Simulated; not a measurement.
## Cost against accuracy in the optics of Ta2CS2 (model structure)

Settings are changed, step by step, from a base run on Ta2CS2 (model structure). The cell was made here by substitution or stacking, whether or not such a phase is known.

Calculated with an electronic-structure code; DFT, PBE, plane-wave PAW, default files, scalar-relativistic, independent-particle optical response without local fields.

## Step 1: The starting structure

The cell holds 5 atoms: 2 Ta, 2 S and 1 C. Cell: a = 3.332 Å, b = 3.332 Å, c = 34.511 Å, α = 90.0°, β = 90.0°, γ = 60.0°. All Nb replaced by Ta in a single layer of Nb2CS2. Vacuum lies along c. The height across the vacuum is the one that the program set for its solve, not the one typed.

## Step 2: Relaxation

The structure was built or cut out here, so it is relaxed before any spectrum is computed.

This step: DFT, PBE, plane-wave PAW, default files, scalar-relativistic, relaxation.

input.yaml

```yaml
crystal:
  lattice:
    - [3.33158827, 0.0, 0.0]
    - [1.66579414, 2.88524008, 0.0]
    - [0.0, 0.0, 21.26276667]
  atoms:
    - { symbol: Ta, position: [0.33333333, 0.33333333, 0.45043956] }
    - { symbol: Ta, position: [0.66666667, 0.66666667, 0.54956044] }
    - { symbol: S, position: [0.33333333, 0.33333333, 0.62593226] }
    - { symbol: S, position: [0.66666667, 0.66666667, 0.37406774] }
    - { symbol: C, position: [0.0, 0.0, 0.5] }
  periodic: [true, true, false]
kpoints:
  mp_grid: { grid: [9, 9, 1] }
scf:
  occupations: { method: fermi_dirac, width: 0.05 }
hamiltonian:
  xc: pbe
  pseudopotentials: { kind: paw }
output:
  forces: true
  stress: true
relax:
  f_tol: 0.02
  max_steps: 50
  cell: {}
```

Launch:

```console
> dft run input.yaml --threads 4 --pin off --max-ram 8192MiB --backend cpu --events-out ev --progress --plain --runs-dir out
```

Numbers of over 12 decimals in the logs are rounded to 6 here.

The program printed:

```text
[...]
cell:  # Å, volume = 323.1076 Å³
    - [3.287998, -2.848981095409472e-9, 0]
    - [1.643999, 2.847490, 0]
    - [0, 0, 34.510673]
  atoms:
    - { symbol: Ta, position: [0.333333, 0.333333, 0.273775] }
    - { symbol: Ta, position: [0.666667, 0.666667, 0.342346] }
    - { symbol: S, position: [0.333333, 0.333333, 0.389419] }
    - { symbol: S, position: [0.666667, 0.666667, 0.226702] }
    - { symbol: C, position: [0, 0, 0.308061] }
[key lines of the parts left out:]
SCF converged after 5 iterations
Free energy (F): -21924.286947 eV
Fermi energy:    -5.533317 eV
P = ½ c Tr σ = -0.0371 N/m
```

It took 3.9 s on 4 threads of AMD EPYC 9R45, shared host; peak memory 0.75 GiB.

With the open boundary the program solves in a cell lengthened to 34.5 Å along the normal; volumes below are of that cell.

Step by step:

```csv
step,energy less that of the first step (eV),largest force component (eV/Å),volume (Å³)
1,0.0000,3.0843,331.73
2,-0.3016,1.5473,325.18
3,-0.3975,0.2095,323.52
4,-0.4029,0.0721,323.43
5,-0.4036,0.0019,323.11
6*,-0.4025,0.0018,323.11
```

Relaxation steps marked * repeat the geometry before them on a plane-wave basis chosen anew for their cell, so energy and pressure can jump there.

The run keeps the 12 symmetry operations that it works with, so distortions that break them were not tested.

```csv
cell as run,before,after,change
a (Å),3.332,3.288,-1.3 %
b (Å),3.332,3.288,-1.3 %
```

The atoms that moved most (Å, along periodic axes as changes of fractional coordinates times the final cell, across vacuum about the mean position):

```csv
atom,dx,dy,dz,length
S4,0.000,0.000,-0.130,0.130
S3,0.000,0.000,0.130,0.130
Ta2,0.000,0.000,0.129,0.129
Ta1,0.000,0.000,-0.129,0.129
```

The relaxed structure:

```xyz
5
Lattice="3.2880 0.0000 0.0000 1.6440 2.8475 0.0000 0.0000 0.0000 34.5107" Properties=species:S:1:pos:R:3
Ta    1.6440    0.9492    9.4482
Ta    3.2880    1.8983   11.8146
S     1.6440    0.9492   13.4391
S     3.2880    1.8983    7.8236
C     0.0000    0.0000   10.6314
```

The relaxation ends with a largest force component of 0.0018 eV/Å.

## Step 3: Spectrum

With the density converged, the vertical transitions are summed over the zone.

This step: DFT, PBE, plane-wave PAW, default files, scalar-relativistic, independent-particle optical response without local fields.

input.yaml

```yaml
crystal:
  lattice:
    - [3.2879978824, -2.8e-09, 0.0]
    - [1.6439989436, 2.8474896923, 0.0]
    - [0.0, 0.0, 20.62]
  atoms:
    - { symbol: Ta, position: [0.3333333333, 0.3333333333, 0.4426178316] }
    - { symbol: Ta, position: [0.6666666667, 0.6666666667, 0.5573821684] }
    - { symbol: S, position: [0.3333333333, 0.3333333333, 0.6361658666] }
    - { symbol: S, position: [0.6666666667, 0.6666666667, 0.3638341334] }
    - { symbol: C, position: [0.0, 0.0, 0.5] }
kpoints:
  mp_grid: { grid: [12, 12, 1] }
scf:
  occupations: { method: fermi_dirac, width: 0.05 }
hamiltonian:
  xc: pbe
  pseudopotentials: { kind: paw }
output:
  optics:
    e_range: [0, 20]
    de: 0.05
    sigma: 0.05
    drude_damping: 0.05
    nscf_kmesh: { grid: [18, 18, 1] }
    bands: { spectra_wanted_up_to: 20 }
```

The program printed:

```text
[...]
Crystal: 5 atoms, lattice volume = 193.056 Å³
Basis set: ecut = 420 eV, 3837 PW (Γ)
Bands: 26, of which v1, the nominal top of the filled ones, is band 21 counted from 1 (20 counted from 0)
[...]
k-points: 19 of 144
[...]
SCF 1 converged in 9 iterations: F = -21924.290390 eV  dr2 = 4.50e-12
[...]
SCF converged after 9 iterations
Free energy (F): -21924.290390 eV
[...]
Fermi energy:    2.185852 eV
[...]
(head of the table of spectra)
# intraband_term = drude
# n_periodic_directions = 2
# eps1_interband_at_0(xx yy zz xy xz yz) = 44.475488 44.475488 6.193669 0.000000 0.000000 -0.000000
# eps1_interband_at_0_completed(xx yy zz) = 44.486527 44.486527 6.204498
# k_sum = mesh_cells
# eps2_relative_error = 0.0029
# drude_weight_relative_error = 0.0021
# eps1_interband_at_0_relative_error = 0.0199
# f_sum_interband_n_eff(xx yy zz) = 35.591964 35.591964 36.913919
# f_sum_interband_n_eff_momentum_only(xx yy zz) = 34.273988 34.273988 35.570008
# fermi_ev = 2.154680
# fermi_mp_grid = 18 18 1
# fermi_mp_shift = 0 0 0
# occupation_method = fermi_dirac
# smearing_width_ev = 5e-2
# drude_damping_ev = 5e-2
# drude_plasma_energy_squared_ev2(xx yy zz xy xz yz) = 9.234119 9.234119 0.000000 0.000000 0.000000 0.000000
# drude_plasma_energy_ev(xx yy zz) = 3.038769 3.038769 0.000000
# f_sum_intraband_n_eff(xx yy zz) = 1.292895 1.292895 0.000000
# f_sum_n_eff(xx yy zz) = 36.884859 36.884859 36.913919 of n_electrons = 42.000000
```

Run time: 19 s. Hardware: 4 threads; peak memory 1.5 GiB.

This step gave:

- strongest absorbance peak: 7.822 eV
- peak absorbance: 26.99 %
- bands summed: 99
- spectra valid up to: 27.66 eV
- program's estimate of the k-sum error in Im epsilon: 0.29 %
- electrons in the f-sum: 36.88

The absorbance of the free sheet, E ∥ x or y has structure finer than the step of the table below, so its rows give means over 0.5 eV, whole bins alone (the curve runs from 0.3 to 20 eV). Peaks (eV: height): 4.30: 25.2, 4.70: 24.4, 6.55: 23.1, 7.80: 26.7, 8.15: 25.2, 9.70: 20.3, 10.45: 18.4.

Absorbance of the free sheet, E ∥ x or y against photon energy; means over each step:

photon energy (eV), absorbance of the free sheet, E ∥ x or y (%) and a bar:
```
      1.0        4.1 ###
      1.5        2.0 
      2.0        2.9 #
      2.5        5.6 #####
      3.0        9.6 ###########
      3.5        8.5 #########
      4.0       14.4 #################
      4.5       23.3 ##############################
      5.0       20.4 ##########################
      5.5       18.5 #######################
      6.0       16.9 #####################
      6.5       18.0 ######################
      7.0       13.9 #################
      7.5       18.6 #######################
      8.0       23.6 ##############################
      8.5       20.5 ##########################
      9.0       14.8 ##################
      9.5       16.8 #####################
     10.0       16.4 ####################
     10.5       17.2 #####################
     11.0       15.8 ###################
     11.5       12.2 ##############
     12.0       12.7 ###############
     12.5       12.6 ###############
     13.0       11.3 #############
     13.5       10.5 ############
     14.0       11.4 #############
     14.5       10.9 ############
     15.0        9.7 ###########
     15.5        8.8 #########
     16.0        7.3 #######
     16.5        5.6 #####
     17.0        4.4 ###
     17.5        4.5 ###
     18.0        4.7 ####
     18.5        4.4 ###
     19.0        3.9 ###
     19.5        3.4 ##
```

## Step 4: Line width, 0.2 eV

The broadening is typed; it stands in for lifetimes and for the finite mesh, and it sets peak heights.

input.yaml, as its differences from that of step 3:

```diff
@@ -22,3 +22,3 @@
     de: 0.05
-    sigma: 0.05
+    sigma: 0.2
     drude_damping: 0.05
```

The program printed:

```text
[...]
Crystal: 5 atoms, lattice volume = 193.056 Å³
Basis set: ecut = 420 eV, 3837 PW (Γ)
Bands: 26, of which v1, the nominal top of the filled ones, is band 21 counted from 1 (20 counted from 0)
[...]
k-points: 19 of 144
[...]
SCF 1 converged in 9 iterations: F = -21924.290390 eV  dr2 = 4.50e-12
[...]
SCF converged after 9 iterations
Free energy (F): -21924.290390 eV
[...]
Fermi energy:    2.185852 eV
[...]
(head of the table of spectra)
# intraband_term = drude
# n_periodic_directions = 2
[...]
# eps1_interband_at_0_completed(xx yy zz) = 50.464757 50.464757 6.213201
# k_sum = mesh_cells
# eps2_relative_error = 0.0006
# drude_weight_relative_error = 0.0022
# eps1_interband_at_0_relative_error = 0.0145
# f_sum_interband_n_eff(xx yy zz) = 35.686003 35.686003 36.997113
# f_sum_interband_n_eff_momentum_only(xx yy zz) = 34.330763 34.330763 35.622914
# fermi_ev = 2.154680
# fermi_mp_grid = 18 18 1
# fermi_mp_shift = 0 0 0
# occupation_method = fermi_dirac
# smearing_width_ev = 5e-2
# drude_damping_ev = 5e-2
[...]
# drude_plasma_energy_ev(xx yy zz) = 3.038797 3.038797 0.000000
# f_sum_intraband_n_eff(xx yy zz) = 1.292918 1.292918 0.000000
# f_sum_n_eff(xx yy zz) = 36.978921 36.978921 36.997113 of n_electrons = 42.000000
```

Run time: 17 s. Hardware: 4 threads; peak memory 1.5 GiB.

Numbers from this step:

| Item | Value |
| --- | --- |
| strongest absorbance peak | 7.873 eV |
| peak absorbance | 23.25 % |
| bands summed | 101 |
| spectra valid up to | 27.86 eV |
| program's estimate of the k-sum error in Im epsilon | 0.06 % |
| electrons in the f-sum | 36.98 |

The absorbance of the free sheet has structure finer than the step of the table below, so its rows give means over 0.5 eV, whole bins alone (the curve runs from 0.3 to 20 eV). Peaks (eV: height): base run 4.30: 25.2, 4.70: 24.4, 6.55: 23.1, 7.80: 26.7, 8.15: 25.2, 9.70: 20.3, 10.45: 18.4; line width, 0.2 eV 0.45: 16.6, 4.40: 23.0, 7.85: 23.2, 9.70: 18.2.

The runs together. Absorbance of the free sheet against photon energy; means over each step:

```csv
photon energy (eV),base run (%),"line width, 0.2 eV (%)"
1.0,4.14,5.06
1.5,1.98,2.10
2.0,2.91,2.96
2.5,5.57,5.62
3.0,9.55,9.24
3.5,8.46,8.79
4.0,14.4,14.7
4.5,23.3,22.8
5.0,20.4,20.5
5.5,18.5,18.5
6.0,16.9,17.1
6.5,18.0,17.6
7.0,13.9,14.6
7.5,18.6,19.0
8.0,23.6,23.0
8.5,20.5,20.6
9.0,14.8,15.1
9.5,16.8,16.6
10.0,16.4,16.9
10.5,17.2,17.0
11.0,15.8,15.6
11.5,12.2,12.5
12.0,12.7,12.7
12.5,12.6,12.4
13.0,11.3,11.4
13.5,10.5,10.6
14.0,11.4,11.3
14.5,10.9,11.0
15.0,9.72,9.80
15.5,8.81,8.67
16.0,7.29,7.21
16.5,5.55,5.63
17.0,4.44,4.52
17.5,4.47,4.49
18.0,4.65,4.63
18.5,4.42,4.43
19.0,3.94,3.92
19.5,3.40,3.40
```

The strongest peak goes from 7.82 to 7.87 eV, at about the same cost.

## Step 5: Functional PBEsol

The cell stays as it is, so only the potential changes with the functional.

This step: DFT, PBEsol, plane-wave PAW, default files, scalar-relativistic, independent-particle optical response without local fields.

input.yaml, as its differences from that of step 4:

```diff
@@ -16,3 +16,3 @@
 hamiltonian:
-  xc: pbe
+  xc: pbesol
   pseudopotentials: { kind: paw }
@@ -22,3 +22,3 @@
     de: 0.05
-    sigma: 0.2
+    sigma: 0.05
     drude_damping: 0.05
```

The program printed:

```text
[...]
Crystal: 5 atoms, lattice volume = 193.056 Å³
Basis set: ecut = 420 eV, 3837 PW (Γ)
Bands: 26, of which v1, the nominal top of the filled ones, is band 21 counted from 1 (20 counted from 0)
[...]
k-points: 19 of 144
[...]
SCF 1 converged in 9 iterations: F = -21634.464597 eV  dr2 = 6.36e-12
[...]
SCF converged after 9 iterations
Free energy (F): -21634.464597 eV
[...]
Fermi energy:    2.115547 eV
[...]
(head of the table of spectra)
# intraband_term = drude
# n_periodic_directions = 2
[...]
# eps1_interband_at_0_completed(xx yy zz) = 46.715888 46.715888 6.252987
# k_sum = mesh_cells
# eps2_relative_error = 0.0030
# drude_weight_relative_error = 0.0020
# eps1_interband_at_0_relative_error = 0.0182
# f_sum_interband_n_eff(xx yy zz) = 35.567991 35.567991 36.888556
# f_sum_interband_n_eff_momentum_only(xx yy zz) = 34.267064 34.267064 35.562328
# fermi_ev = 2.085329
# fermi_mp_grid = 18 18 1
# fermi_mp_shift = 0 0 0
# occupation_method = fermi_dirac
# smearing_width_ev = 5e-2
# drude_damping_ev = 5e-2
[...]
# drude_plasma_energy_ev(xx yy zz) = 3.039570 3.039570 0.000000
# f_sum_intraband_n_eff(xx yy zz) = 1.293576 1.293576 0.000000
# f_sum_n_eff(xx yy zz) = 36.861568 36.861568 36.888556 of n_electrons = 42.000000
```

Elapsed: 19 s, on 4 threads; peak memory 1.5 GiB; 71 s of CPU time.

Read-outs, printed or worked out from the files:

| Quantity | Value |
| --- | --- |
| strongest absorbance peak | 7.805 eV |
| peak absorbance | 26.81 % |
| bands summed | 98 |
| spectra valid up to | 27.67 eV |
| program's estimate of the k-sum error in Im epsilon | 0.3 % |
| electrons in the f-sum | 36.86 |

The absorbance of the free sheet has structure finer than the step of the table below, so its rows give means over 0.5 eV, whole bins alone (the curve runs from 0.3 to 20 eV). Peaks (eV: height): base run 4.30: 25.2, 4.70: 24.4, 6.55: 23.1, 7.80: 26.7, 8.15: 25.2, 9.70: 20.3, 10.45: 18.4; functional PBEsol 4.30: 25.4, 4.70: 24.8, 6.55: 22.6, 7.80: 26.8, 8.15: 25.2, 9.75: 20.1, 10.45: 18.9.

The runs together. Absorbance of the free sheet against photon energy; means over each step:

```csv
photon energy (eV),base run (%),functional PBEsol (%)
1.0,4.14,4.50
1.5,1.98,2.15
2.0,2.91,3.08
2.5,5.57,5.66
3.0,9.55,9.90
3.5,8.46,8.46
4.0,14.4,15.6
4.5,23.3,23.4
5.0,20.4,20.3
5.5,18.5,18.4
6.0,16.9,16.9
6.5,18.0,18.2
7.0,13.9,14.4
7.5,18.6,19.1
8.0,23.6,23.7
8.5,20.5,20.4
9.0,14.8,14.8
9.5,16.8,16.8
10.0,16.4,16.5
10.5,17.2,17.2
11.0,15.8,15.5
11.5,12.2,12.0
12.0,12.7,12.7
12.5,12.6,12.4
13.0,11.3,11.2
13.5,10.5,10.5
14.0,11.4,11.2
14.5,10.9,10.7
15.0,9.72,9.64
15.5,8.81,8.53
16.0,7.29,7.18
16.5,5.55,5.36
17.0,4.44,4.36
17.5,4.47,4.39
18.0,4.65,4.60
18.5,4.42,4.38
19.0,3.94,3.85
19.5,3.40,3.32
```

The strongest peak goes from 7.82 to 7.80 eV, at about the same cost.

## Step 6: One more variant

In this try the input is made faulty on purpose, to show what that does.

This step: DFT, PBE, plane-wave PAW, default files, scalar-relativistic, independent-particle optical response without local fields.

input.yaml, as its differences from that of step 5:

```diff
@@ -15,4 +15,5 @@
   occupations: { method: fermi_dirac, width: 0.05 }
+  max_iter: 60
 hamiltonian:
-  xc: pbesol
+  xc: pbe
   pseudopotentials: { kind: paw }
@@ -22,3 +23,3 @@
     de: 0.05
-    sigma: 0.05
+    sigma: "0.1 ev"
     drude_damping: 0.05
```

The program printed:

```text
Error: YAML parse error: error: line 24 column 12: unknown unit factor `ev` — a unit is read by its exact case: `eV` is a unit here, `ev` is not
  --> <input>:24:12
   |
22 |     e_range: [0, 20]
23 |     de: 0.05
24 |     sigma: "0.1 ev"
   |            ^ unknown unit factor `ev` — a unit is read by its exact case: `eV` is a unit here, `ev` is not
25 |     drude_damping: 0.05
26 |     nscf_kmesh: { grid: [18, 18, 1] }
   |
```

It took 0.02 s on 4 threads; peak memory 0.032 GiB.

The run ended with an error.

The program's message: “Error: YAML parse error: error: line 24 column 12: unknown unit factor `ev` — a unit is read by its exact case: `eV` is a unit here, `ev` is not”

The change that led to it: output.optics.sigma = "0.1 ev".

The cure is to go back to the base run's input.

(Continued in part 2 of 2.)

[Logs are printed without paths, hosts, clocks, repeated set-up lines and the standing remarks that a program may print on its own settings, such as how far it seeks lower states.]

[Hosts, paths, dates, database ids (printed as entryN), source tags and the programs' standing remarks are cut or masked in the printed files.]
